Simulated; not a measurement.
# Phonon-limited resistivity of body-centred cubic tantalum: transport Debye temperature, temperature coefficient and extrapolation to 100 K

Whoever designs a tantalum heater or a lead wire needs the resistivity at temperatures between and beyond the tabulated ones, and its temperature coefficient near room temperature. Here five computed resistivities of the body-centred cubic metal are condensed into two constants, which then have to predict a sixth value, at 100 K, kept out of the fit. The first attempt at the transport Debye temperature goes wrong; the error is left standing until a check exposes it, and is then corrected.

## The law at high temperature

The lowest variational solution of the Boltzmann equation, in which the electric field shifts the Fermi surface rigidly, gives

ρ ∝ T ∫ (dω/ω) α²F_tr(ω) [(x/2)/sinh(x/2)]², x = ħω/k_BT.

Here α²F_tr is the phonon spectrum weighted by how strongly each mode degrades the current. The electronic density of states is taken as constant within k_BT of the Fermi level, and the phonons as independent of temperature. For small x the squared bracket is 1 − x²/12 + …; stopping there gives

ρ = AT[1 − μ₂/(12T²)],

where μ₂ is the mean of (ħω/k_B)² under the weight α²F_tr/ω, and A collects all constants. Division by T makes this a straight line:

Y = a + bX, Y = 10³ρ/T, X = 10⁶/T², a = 10³A.

With ρ in µΩ cm and T in K, Y is in nΩ cm/K.

| quantity | symbol | value | unit | origin |
| --- | --- | --- | --- | --- |
| withheld temperature | T^* | 100 | K | setting of the series |
| resistivity at 150 K (from the table) | ρ_1 | 6.313 | µΩ cm | computed [1] |
| resistivity at 200 K (from the table) | ρ_2 | 8.791 | µΩ cm | computed [1] |

[1] Computed: unnamed code, DFT PBE, scalar-relativistic, plane waves, PAW.

The resistivities come from density-functional calculations with the PBE functional, made with an electronic-structure code. Starting structures of one or more of the runs were taken from the Crystallography Open Database.

## Fitting the line

Fitted rows; u = X less its mean, w = Y less its mean; the sums of the last two columns are S_xx and S_xy (computed: unnamed code, DFT PBE, scalar-relativistic, plane waves, PAW):

| T (K) | ρ (µΩ cm) | X | Y | u | w | u² | u·w |
| --- | --- | --- | --- | --- | --- | --- | --- |
| 150 | 6.313 | 44.444 | 42.087 | 26.2830 | −2.6408 | 690.8 | −69.41 |
| 200 | 8.791 | 25.000 | 43.955 | 6.8390 | −0.7728 | 46.8 | −5.29 |
| 300 | 13.610 | 11.111 | 45.367 | −7.0500 | 0.6392 | 49.7 | −4.51 |
| 400 | 18.380 | 6.250 | 45.950 | −11.9110 | 1.2222 | 141.9 | −14.56 |
| 500 | 23.140 | 4.000 | 46.280 | −14.1610 | 1.5522 | 200.5 | −21.98 |
| sum |  | 90.805 | 223.639 |  |  | 1129.7 | −115.75 |
| mean |  | 18.1610 | 44.7278 |  |  |  |  |

The slope is

b = S_xy/S_xx = −115.75/1129.7 = −0.102,

and the intercept is

a = Ȳ − bX̄ = 44.7278 + 0.102 × 18.1610 = 46.5802.

The limiting slope of ρ against T is therefore A = 0.0465802 µΩ cm/K.

Residuals of the line, Y less (intercept + slope × X) (arithmetic):

| X | Y | line | residual |
| --- | --- | --- | --- |
| 44.444 | 42.087 | 42.0469 | 0.0401 |
| 25.000 | 43.955 | 44.0302 | −0.0752 |
| 11.111 | 45.367 | 45.4469 | −0.0799 |
| 6.250 | 45.950 | 45.9427 | 0.0073 |
| 4.000 | 46.280 | 46.1722 | 0.1078 |

Squaring the five residuals, adding them, dividing by n − 2 = 3 and taking the root gives the scatter s = 0.092. The signs are not random: both ends lie above the line and the middle lies below or close to it.

## The transport Debye temperature

The Bloch-Grüneisen model takes α²F_tr ∝ ω⁴ up to a cutoff k_Bθ_R/ħ. The quadratic term carries the factor 1/12, so the ratio of slope to intercept gives

θ_R = √(−12×10⁶ b/a) = √(12×10⁶ × 0.102/46.5802) = 162 K.

As a check, this cutoff is put back into the model at 150 K, the coldest fitted row. The weight α²F_tr/ω is proportional to ω³, so the mean square frequency, in kelvin squared, is

μ₂ = (θ_R⁶/6)/(θ_R⁴/4) = (2/3)θ_R².

With 162 K, the reduction μ₂/(12T²) is about 6.5 %. The fitted line, however, falls from 46.5802 to 42.0469 at this row, a reduction of about 9.7 %. The model curve would lie between 3 and 4 % too high, although the line itself meets the row to about 0.1 %.

The check also shows the fault. The factor 12 belongs to a single mode, and 162 K is the root-mean-square frequency √μ₂, not the cutoff of a spectrum that extends below it. With μ₂ = (2/3)θ_R² the law becomes

ρ = AT[1 − θ_R²/(18T²)],

and the cutoff is

θ_R = √(−18×10⁶ b/a) = √(18×10⁶ × 0.102/46.5802) = 199 K.

The constants a and b are untouched by the error.

## The temperature coefficient at 293 K

The fitted law gives

ρ₂₉₃ = 293 × (46.5802 − 0.102 × 10⁶/293²)/10³ = 13.30 µΩ cm.

Since ρ has the form AT + B/T, its derivative is A − B/T². With B = 10³b, which is negative, the second term adds to the first:

α₂₉₃ = (46.5802 + 0.102 × 10⁶/293²)/(10³ × 13.30) = 3.59×10⁻³ /K.

This is a little above 1/T, about 3.4×10⁻³ /K, as it must be for a resistivity that falls below proportionality on cooling.

## Prediction for 100 K

At the withheld temperature X* = 10⁶/100² = 100.0, and the law gives

ρ* = 100 × (46.5802 − 0.102 × 100.0)/10³ = 3.638 µΩ cm.

The plain alternative is a straight line in ρ against T through the rows at 150 and 200 K:

ρ*_lin = 8.791 + [(8.791 − 6.313)/(200 − 150)] × (100 − 200) = 3.835 µΩ cm.

The yardstick for the first prediction is the standard error of Y at X*:

σ_pred = s√[1 + 1/n + (X* − X̄)²/S_xx] = 0.092 × √[1 + 1/5 + (81.84)²/1129.7] = 0.25.

At 100 K this corresponds to 0.025 µΩ cm.

| quantity | model | reference value | unit | model less reference |
| --- | --- | --- | --- | --- |
| ρ at 100 K, series | 3.638 | 3.714 (a) | µΩ cm | −0.076 (−2.0 %) |
| the same, straight line | 3.835 | 3.714 (a) | µΩ cm | +0.12 (+3.3 %) |
| θ_R, against the Debye temperature of the second moment of the phonon spectrum | 199 | 218 (b) | K | −19 (−8.7 %) |

(a) Full calculation of the withheld temperature, by the program, DFT PBE, scalar-relativistic, plane waves, PAW.

(b) Full calculation, as in [1].

## What the misses say

The reference at 100 K is the full calculation at the same level, so the comparison tests the form of the law and not the resistivity of real tantalum. The straight line comes out high because ρ(T) bends downwards on cooling. The law includes that bend and does better, but overdoes it: its miss is about three times the standard error. As the resistivities are computed deterministically, that error measures how badly the line fits, not a probability. Nor does it cover the choice of scattering mesh: the step from the next coarser mesh to the one used moves ρ/T at 300 and 800 K by more than the scatter of the line, and by a larger share at 300 K. How far a still finer mesh would shift the miss is not known here. The rounding of b to three decimals hardly matters: the unrounded quotient would deepen the miss by (115.75/1129.7 − 0.102) × (100.0 − 18.161) × 100/10³ = 0.004 µΩ cm.

The omitted T⁻⁴ term can be sized. The next term of the bracket is +x⁴/240, and the mean of x⁴ under the weight ω³ is θ_R⁴/(2T⁴), so the law gains +θ_R⁴/(480T⁴). At 100 K this is about 3 % of AT, or 0.15 µΩ cm. Part of it is already in the fit: at 150 K the term lifts Y by about 0.3, which flattens the slope by roughly 26 × 0.3/1130 ≈ 0.007 and so raises the prediction at 100 K by about 0.06 µΩ cm. The remaining 0.09 µΩ cm has the sign and about the size of the miss. It is not the whole account, however. The law rests on the lowest variational solution, and the full solution behind the tables lies about 5 % below that one at 100 K, but only about 4 % below it in the fitted rows. This difference lowers the reference and works against the miss, so something else must work with it. A candidate is the slow rise of ρ/T on heating, described below.

Taken alone, the flattening by the T⁻⁴ term makes b about 7 % too small in magnitude. Because θ_R varies as √|b|, it lowers θ_R by about 7 K, a good third of its distance from the reference. The rest need not be an error, since the second moment of the phonon spectrum weights the same modes differently. If the coupling rises less steeply with frequency than the ω⁴ model assumes, soft modes count for more in transport and θ_R falls. The full calculation points that way without proving it: the mean square frequency of its electron-phonon coupling, taken without the transport weighting, corresponds to a cutoff of only about 190 K. The strength of the coupling is not converged in the scattering mesh, with or without that weighting, but its mean frequency hardly moves between the meshes compared.

Further members of the series, neither fitted nor withheld (outside the range of the series, or beyond five rows) (computed: unnamed code, DFT PBE, scalar-relativistic, plane waves, PAW):

| T (K) | ρ (µΩ cm) |
| --- | --- |
| 20 | 0.039 |
| 50 | 0.993 |
| 80 | 2.620 |
| 273 | 12.320 |
| 600 | 27.910 |
| 800 | 37.480 |

The row at 20 K is not converged in the scattering mesh: between the two finest meshes it moves by a far larger share than the resistivity at 300 or 800 K, so nothing is concluded from it. The warmer rows show two limits of the law. At 50 K the fitted law gives only about 0.3 µΩ cm, far below the full calculation, because x is no longer small. At 800 K, 10³ρ/T lies about 0.3 above the fitted intercept, whereas the bracket can never exceed one. The T⁻⁴ term explains little of this: it dies out on heating, and through the fit it lowers the intercept only slightly. Thermal expansion is also excluded, because the volume was held fixed. A finer scattering mesh makes the rise of ρ/T between 300 and 800 K larger, not smaller. A possible cause, not tested separately, is the density of states, taken as constant in the law: in the full calculation it changes by about a tenth within k_BT of the Fermi level at 800 K. All the tabulated resistivities, and both reference values, come from a single calculation, which warned of an unconverged eigensolver. What this does to ρ is not known here, and comparing the rows with one another cannot reveal an error they share. In the fit, the rise of ρ/T lifts the hot rows, steepens the line and so lowers the prediction at 100 K.

For a real wire, the coefficient at 293 K needs two corrections of opposite sign. Defects add a nearly constant resistivity and lower it; thermal expansion softens the phonons and raises it. The resistivity of 13.30 µΩ cm at 293 K is also written with more digits than the calculation supports, since at the neighbouring 300 K even the first decimal depends on the scattering mesh.

Measured cost of this study's runs, whether or not they are used above (PBE, Ta, 1 atom, cutoff 420 eV), all on 4 threads of Arm Neoverse V2, shared host:

| run | k-mesh | q-mesh | dense mesh | wall time |
| --- | --- | --- | --- | --- |
| cell relaxation | 12×12×12 | – | – | 1.3 s |
| DFPT phonons and electron-phonon coupling | 18×18×18 | 6×6×6 | 24×24×24 | 11 min |
